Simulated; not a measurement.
## The energy per atom of GaCu3 (P6_3/mmc)

Aim: the relaxed structure and energy per atom of GaCu3 (P6_3/mmc), a reference for formation energies.

Calculated with an electronic-structure code; plane-wave PAW DFT, PBEsol; relaxation of a reference phase for chemical potentials; PAW set soft_1.

## 1. Set-up

The structure is hexagonal, space group P6_3/mmc (No. 194). The conventional cell has a = 5.157 Å, b = 5.157 Å, c = 4.201 Å, α = 90.00°, β = 90.00°, γ = 120.00°. Nearest to Ga lie 12 Cu at 2.58 Å. Nearest to Cu lie 8 Cu at 2.56 to 2.60 Å and 4 Ga at 2.58 Å. Farther neighbours are not listed.

## 2. Reference phase

Cell and atoms are relaxed together, until forces and stress fall under their thresholds.

pbesol/input.yaml reads:

```yaml
crystal:
  lattice:
    - [5.1573926, 0.0, 0.0]
    - [-2.5786963, 4.466433, 0.0]
    - [0.0, 0.0, 4.2012448]
  atoms:
    - { symbol: Ga, position: [0.33333333, 0.66666667, 0.75] }
    - { symbol: Ga, position: [0.66666667, 0.33333333, 0.25] }
    - { symbol: Cu, position: [0.16538903, 0.33077806, 0.25] }
    - { symbol: Cu, position: [0.66922194, 0.83461097, 0.25] }
    - { symbol: Cu, position: [0.16538903, 0.83461097, 0.25] }
    - { symbol: Cu, position: [0.83461097, 0.66922194, 0.75] }
    - { symbol: Cu, position: [0.33077806, 0.16538903, 0.75] }
    - { symbol: Cu, position: [0.83461097, 0.16538903, 0.75] }
basis:
  ecutwfc: 420
  xc_grid: 2
hamiltonian:
  xc: pbesol
  pseudopotentials: { kind: paw, paw: { folder: soft_1 }, xc_functional: pbe }
kpoints:
  mp_grid: { grid: [9, 9, 9] }
scf:
  occupations: { method: fermi_dirac, width: 0.05 }
  max_iter: 150
output:
  forces: true
  stress: true
relax:
  f_tol: 0.01
  max_steps: 60
  cell: {}
checkpoint:
  write: "../pbesol.run"
  compress: false
  write_wavefunctions: false
  write_every: 100000
```

Run with:

```bash
dft run input.yaml --threads 4 --pin off --max-ram 15073MiB --backend cpu --events-out ev --progress --plain --runs-dir out
```

Numbers of over 12 decimals in the logs are rounded to 6 here.

Output:

```text
[... repeated set-up lines and file paths are left out, and long positions are rounded to six places ...]
Engine: dft, aarch64-unknown-linux-gnu
Pseudopotentials: kind: paw
Pseudopotential: Ga, paw, valence charge 13, recommended cutoff 420 eV (normal), soft_1/Ga.paw
Pseudopotential: Cu, paw, valence charge 19, recommended cutoff 420 eV (normal), soft_1/Cu.paw
Functional definition: PBEsol
  exchange = pbesol_x
  correlation = pbesol_c
Crystal: 8 atoms, lattice volume = 96.776 Å³
Basis set: ecut = 420 eV, 1881 PW (Γ), exchange–correlation on 72×72×60 points (8 copies of the dense FFT grid, shifted against one another)
Bands: 84, of which v1, the nominal top of the filled ones, is band 70 counted from 1 (69 counted from 0)
Symmetry: 24 space group operations
Space group: P63/mmc (ITA 194), of the structure as read, at distance tolerance 4.6e-5 Å
k-points: 60 of 729
Non-local potential: Ga, projectors of the file, l = 0: 2, l = 1: 2, l = 2: 3, l = 3: 1
Non-local potential: Cu, projectors of the file, l = 0: 3, l = 1: 2, l = 2: 3, l = 3: 1
PAW form: soft (Blöchl's): semilocal exchange-correlation on the pseudo side does not see the compensation charge
PAW frozen core: Ga, regenerated for the run's functional, and the local potential with it (the file was generated under x = pbe(κ = 0.804, μ = 0.219515), c = pbe(β = 0.066725))
PAW frozen core: Cu, regenerated for the run's functional, and the local potential with it (the file was generated under x = pbe(κ = 0.804, μ = 0.219515), c = pbe(β = 0.066725))
PAW one-centre angular grid: Ga, 590 points (default); XC on 64 Gauss nodes
PAW one-centre angular grid: Cu, 590 points (default); XC on 64 Gauss nodes
Initial density: superposition of atomic densities (chi_scale 0.1, normalization cell, long waves kept (reshape's long-wave potential 0.00 eV rms))
Initial wavefunctions: pseudopotential atomic-orbital guess
Functional: x = pbesol(κ = 0.804, μ = 0.123457), c = pbesol(β = 0.046)
SCF iter   1: F=—  HF=-47029.056217 eV  |F-HF|=—  |Δ(HF+E_count)|=         —  Δρ=3.02e-1  dr2=5.60e1  ethr=3.10e-3  ⟨swp⟩=5.0  Hψ=15733  notcnv=0  defer=31
preconditioner: auto → Kerker (q_TF=auto, 2.901 Å⁻¹)  [metal: Δε(μ)=0.020 eV  Ē_g=11.319 eV  σ=0.050 eV  W_gap=0.10  n_scr=44 (ndim 8)  ℏωp=36.2 eV  f_vac=0.000  D(μ)=3.76/eV (n_scr^D=26)]
SCF iter   2: F=—  HF=-47021.835475 eV  |F-HF|=—  |Δ(HF+E_count)|=    7.22e0  Δρ=8.62e-2  dr2=6.30e0  ethr=3.10e-3  ⟨swp⟩=2.0  Hψ=10544  notcnv=0  defer=316
SCF iter   3: F=—  HF=-47020.427394 eV  |F-HF|=—  |Δ(HF+E_count)|=    1.41e0  Δρ=4.98e-2  dr2=2.29e0  ethr=3.10e-3  ⟨swp⟩=2.0  Hψ=6283  notcnv=0  defer=340
SCF iter   4: F=—  HF=-47020.037372 eV  |F-HF|=—  |Δ(HF+E_count)|=   3.90e-1  Δρ=9.98e-3  dr2=1.42e-1  ethr=1.64e-3  ⟨swp⟩=2.0  Hψ=6947  notcnv=0  defer=340
SCF iter   5: F=—  HF=-47020.079854 eV  |F-HF|=—  |Δ(HF+E_count)|=   4.25e-2  Δρ=1.83e-3  dr2=3.96e-3  ethr=1.02e-4  ⟨swp⟩=2.0  Hψ=8408  notcnv=0  defer=352
SCF iter   6: F=—  HF=-47020.084074 eV  |F-HF|=—  |Δ(HF+E_count)|=   4.22e-3  Δρ=1.04e-3  dr2=1.73e-3  ethr=2.83e-6  ⟨swp⟩=2.0  Hψ=8536  notcnv=0  defer=352
SCF iter   7: F=—  HF=-47020.083310 eV  |F-HF|=—  |Δ(HF+E_count)|=   7.64e-4  Δρ=5.63e-4  dr2=3.25e-4  ethr=1.24e-6  ⟨swp⟩=2.0  Hψ=7382  notcnv=0  defer=352
SCF iter   8: F=—  HF=-47020.083181 eV  |F-HF|=—  |Δ(HF+E_count)|=   1.29e-4  Δρ=1.51e-4  dr2=2.51e-5  ethr=2.32e-7  ⟨swp⟩=2.0  Hψ=7398  notcnv=0  defer=352
SCF iter   9: F=—  HF=-47020.083174 eV  |F-HF|=—  |Δ(HF+E_count)|=   6.89e-6  Δρ=2.72e-5  dr2=1.04e-6  ethr=1.79e-8  ⟨swp⟩=2.0  Hψ=6758  notcnv=0  defer=352
SCF iter  10: F=-47020.083174 eV  HF=-47020.083174 eV  |F-HF|=3.69e-8  |Δ(HF+E_count)|=   2.59e-7  Δρ=5.26e-6  dr2=3.73e-8  ethr=7.14e-11  ⟨swp⟩=3.0  Hψ=17837  notcnv=0
SCF 1 converged in 10 iterations: F = -47020.083174 eV  dr2 = 3.73e-8
  greatest PAW one-centre occupation: 1.000 electrons in one spin orbital (limit 2), on the Cu atom at site 7 (counted from 0), in its partial waves of l = 0
relax step   1: F+E_penalty+E_count = -47020.08317355 eV  Δ(F+E_penalty+E_count) = +0.000e0 eV  max|allowed force component| = 2.274e-2 eV/Å  Δτ_max = 0.0000 Å  P = -1.124 GPa  Ω = 96.776 Å³  (10 SCF iters, dr2 threshold 1.00e-7 eV, accepted)
[... the SCF cycles and remarks between the steps are left out from here to the last step ...]
relax step   2: F+E_penalty+E_count = -47020.08619180 eV  Δ(F+E_penalty+E_count) = -3.018e-3 eV  max|allowed force component| = 1.478e-2 eV/Å  Δτ_max = 0.0006 Å  P = -0.466 GPa  Ω = 96.350 Å³  energy of the carried Pulay correction = +2.595e-4 eV  (6 SCF iters, dr2 threshold 8.00e-7 eV, accepted)
relax step   3: F+E_penalty+E_count = -47020.08732139 eV  Δ(F+E_penalty+E_count) = -1.130e-3 eV  max|allowed force component| = 9.619e-4 eV/Å  Δτ_max = 0.0011 Å  P = +0.056 GPa  Ω = 96.024 Å³  energy of the carried Pulay correction = +4.583e-4 eV  (6 SCF iters, dr2 threshold 8.00e-7 eV, accepted)
relax step   4: F+E_penalty+E_count = -47020.08733449 eV  Δ(F+E_penalty+E_count) = -1.311e-5 eV  max|allowed force component| = 4.606e-4 eV/Å  Δτ_max = 0.0001 Å  P = +0.023 GPa  Ω = 96.046 Å³  energy of the carried Pulay correction = +4.450e-4 eV  (6 SCF iters, dr2 threshold 2.38e-8 eV, accepted)
Initial wavefunctions: pseudopotential atomic-orbital guess (no wavefunctions were taken with the density)
iter 1 solved again at ethr=3.01e-9 eV; its pass at ethr=3.10e-3 eV (dr2=4.21e-6 eV) is discarded
SCF iter   1: F=—  HF=-47020.086887 eV  |F-HF|=—  |Δ(HF+E_count)|=         —  Δρ=1.38e-5  dr2=4.01e-8  ethr=3.01e-9  ⟨swp⟩=3.6  Hψ=31138  notcnv=0
SCF iter   2: F=—  HF=-47020.086889 eV  |F-HF|=—  |Δ(HF+E_count)|=   1.86e-6  Δρ=2.05e-5  dr2=2.20e-7  ethr=2.87e-11  ⟨swp⟩=2.0  Hψ=9253  notcnv=0
SCF iter   3: F=—  HF=-47020.086889 eV  |F-HF|=—  |Δ(HF+E_count)|=   1.63e-8  Δρ=3.46e-6  dr2=4.46e-9  ethr=2.87e-11  ⟨swp⟩=2.0  Hψ=7883  notcnv=0
SCF iter   4: F=—  HF=-47020.086889 eV  |F-HF|=—  |Δ(HF+E_count)|=   1.85e-8  Δρ=1.42e-6  dr2=6.53e-10  ethr=3.19e-12  ⟨swp⟩=2.0  Hψ=9273  notcnv=0
SCF iter   5: F=—  HF=-47020.086889 eV  |F-HF|=—  |Δ(HF+E_count)|=   2.95e-9  Δρ=4.36e-7  dr2=1.10e-10  ethr=1.00e-12  ⟨swp⟩=2.0  Hψ=7804  notcnv=0
SCF iter   6: F=—  HF=-47020.086889 eV  |F-HF|=—  |Δ(HF+E_count)|=  1.53e-10  Δρ=3.40e-7  dr2=7.70e-11  ethr=1.00e-12  ⟨swp⟩=4.0  Hψ=17756  notcnv=0
SCF iter   7: F=-47020.086889 eV  HF=-47020.086889 eV  |F-HF|=0.00e0  |Δ(HF+E_count)|=  6.55e-11  Δρ=7.28e-8  dr2=6.64e-12  ethr=1.00e-12  ⟨swp⟩=4.0  Hψ=14170  notcnv=0
SCF 5 converged in 7 iterations: F = -47020.086889 eV  dr2 = 6.64e-12
relax step   5: F+E_penalty+E_count = -47020.08688909 eV  Δ(F+E_penalty+E_count) = +4.454e-4 eV  max|allowed force component| = 4.866e-4 eV/Å  Δτ_max = 0.0000 Å  P = +0.025 GPa  Ω = 96.046 Å³  stress off target by 3.76e-2 GPa  SCF on the basis re-selected at this cell (its energy is not comparable with the rows above)  (7 SCF iters)
basis re-selected at this cell: Δ(F+E_penalty+E_count) = +4.454e-4 eV, ΔP = +0.002 GPa vs the last step (what re-selecting the basis moved, of the pressure what is left beyond the Pulay correction that the steps carried, after the strain that the cell walked [...]
SCF converged after 7 iterations
Free energy (F): -47020.086889 eV
Harris-Foulkes:  -47020.086889 eV  (|F-HF|=0.00e0)
Internal energy: -47020.067401 eV  (E = F + TS)
E sigma→0 (E₀):  -47020.077145 eV
Entropy (-TS):   -0.019488 eV (-2.436 meV/atom)
Fermi energy:    16.345471 eV
--- Per-component energies (eV) ---
  E_band       = -2156.483487
  E_kinetic    = 1802.174008
  E_local      = -29578.278649  (includes V_loc(G=0)·N_el)
  E_nonlocal   = 5157.658686
  E_hartree    = 13177.616309
  E_xc         = -542.563886
  E_vxc        = -652.669453  (∫ρ·V_xc dr)
  E_paw        = -14569.802816  (= ΣΔE_a)
  E_vpaw       = -5240.605930  (= ΣTr[D̂ρ^β])
  E_aug_tail   = 0.005222  (compensation charges beyond the density's cutoff)
  E_ewald      = -22469.839450
  E_core_change = 2.963174  (= ΣΔE_core)
  E_smearing   = -0.019488  (= −TS)
  E_closure    = 0.000000  (closes the sum)
  Σ components = -47020.086889   (vs F -47020.086889, Δ=0.00e0)
--- Forces (eV/Å), atoms counted from 1 ---
  atom   1  Ga     0.00000000    -0.00000000     0.00000000
  atom   2  Ga     0.00000000     0.00000000    -0.00000000
  atom   3  Cu     0.00000000     0.00048661    -0.00000000
  atom   4  Cu    -0.00042141    -0.00024330     0.00000000
  atom   5  Cu     0.00042141    -0.00024330     0.00000000
  atom   6  Cu    -0.00000000    -0.00048661     0.00000000
  atom   7  Cu     0.00042141     0.00024330    -0.00000000
  atom   8  Cu    -0.00042141     0.00024330     0.00000000
  max |Σ_I F_I| component: 2.90e-18 eV/Å
--- Stress (GPa, compression-positive) ---
        0.037645       0.000000      -0.000000
       -0.000000       0.037645      -0.000000
       -0.000000      -0.000000      -0.000008
  P = ⅓ Tr σ = 0.0251 GPa (0.251 kbar)
--- Relaxed structure (4 steps of the walk, 4 accepted, 1 SCFs on fresh bases) ---
  F+E_penalty+E_count = -47020.08688909 eV   max|allowed force component| = 4.866e-4 eV/Å   (the final SCF, on the basis selected at the relaxed cell)
  cell:  # Å, volume = 96.0461 Å³
    - [5.154437, 0.0, 0.0]
    - [-2.577218, 4.463873, 0.0]
    - [0.0, 0.0, 4.174329]
  atoms:
    - { symbol: Ga, position: [0.333333, 0.666667, 0.75] }
    - { symbol: Ga, position: [0.666667, 0.333333, 0.25] }
    - { symbol: Cu, position: [0.165181, 0.330362, 0.25] }
    - { symbol: Cu, position: [0.669638, 0.834819, 0.25] }
    - { symbol: Cu, position: [0.165181, 0.834819, 0.25] }
    - { symbol: Cu, position: [0.834819, 0.669638, 0.75] }
    - { symbol: Cu, position: [0.330362, 0.165181, 0.75] }
    - { symbol: Cu, position: [0.834819, 0.165181, 0.75] }
```

The job ended after 29 s (4 threads of Arm Neoverse V2, shared host; peak memory 0.74 GiB; 1.9 min of CPU time).

Step by step:

```csv
step,energy less that of the first step (eV),largest force component (eV/Å),pressure (GPa),volume (Å³)
1,0.0000,0.0227,-1.12,96.78
2,-0.0030,0.0148,-0.47,96.35
3,-0.0041,0.0010,0.06,96.02
4,-0.0042,0.0005,0.02,96.05
5*,-0.0037,0.0005,0.03,96.05
```

Relaxation steps marked * repeat the geometry before them on a plane-wave basis chosen anew for their cell, so energy and pressure can jump there.

The run keeps the 24 symmetry operations that it works with, so distortions that break them were not tested.

```csv
"conventional cell, symmetrised",before,after,change
a (Å),5.157,5.154,-0.1 %
b (Å),5.157,5.154,-0.1 %
c (Å),4.201,4.174,-0.6 %
volume (Å³/atom),12.10,12.01,-0.8 %
```

The relaxed structure:

```xyz
8
Lattice="5.1544 0.0000 0.0000 -2.5772 4.4639 0.0000 0.0000 0.0000 4.1743" Properties=species:S:1:pos:R:3 pbc="T T T"
Ga    0.0000    2.9759    3.1307
Ga    2.5772    1.4880    1.0436
Cu    0.0000    1.4747    1.0436
Cu    1.3001    3.7265    1.0436
Cu   -1.3001    3.7265    1.0436
Cu    2.5772    2.9892    3.1307
Cu    1.2771    0.7373    3.1307
Cu    3.8773    0.7373    3.1307
```

This step gave:

| Property | Result |
| --- | --- |
| energy per atom on the program's zero | -5877.5096 eV |

The relaxation ends with a largest force component of 4.9e-4 eV/Å and a pressure of 0.03 GPa.

## 3. Summary of results

| Property | Result |
| --- | --- |
| formation energy from Ga (alpha-Ga (Cmce)) and Cu (fcc) | -0.123 eV/atom |
| volume per atom, start and end | 12.10 and 12.01 Å³ |
| cell vectors at the end, lengths | 5.154, 5.154, 4.174 Å |

**Reading.** The cell shrank by 0.8 % in volume. The energy per atom is on the program's own zero and has a meaning only in differences between runs alike.

[Logs are printed without paths, hosts, clocks, repeated set-up lines and the standing remarks that a program may print on its own settings, such as how far it seeks lower states.]

[Elemental Th, Pa, Ac and Ra were run at their measured lattice, without relaxation.]

[Hosts, paths, dates, database ids (printed as entryN), source tags and the programs' standing remarks are cut or masked in the printed files.]
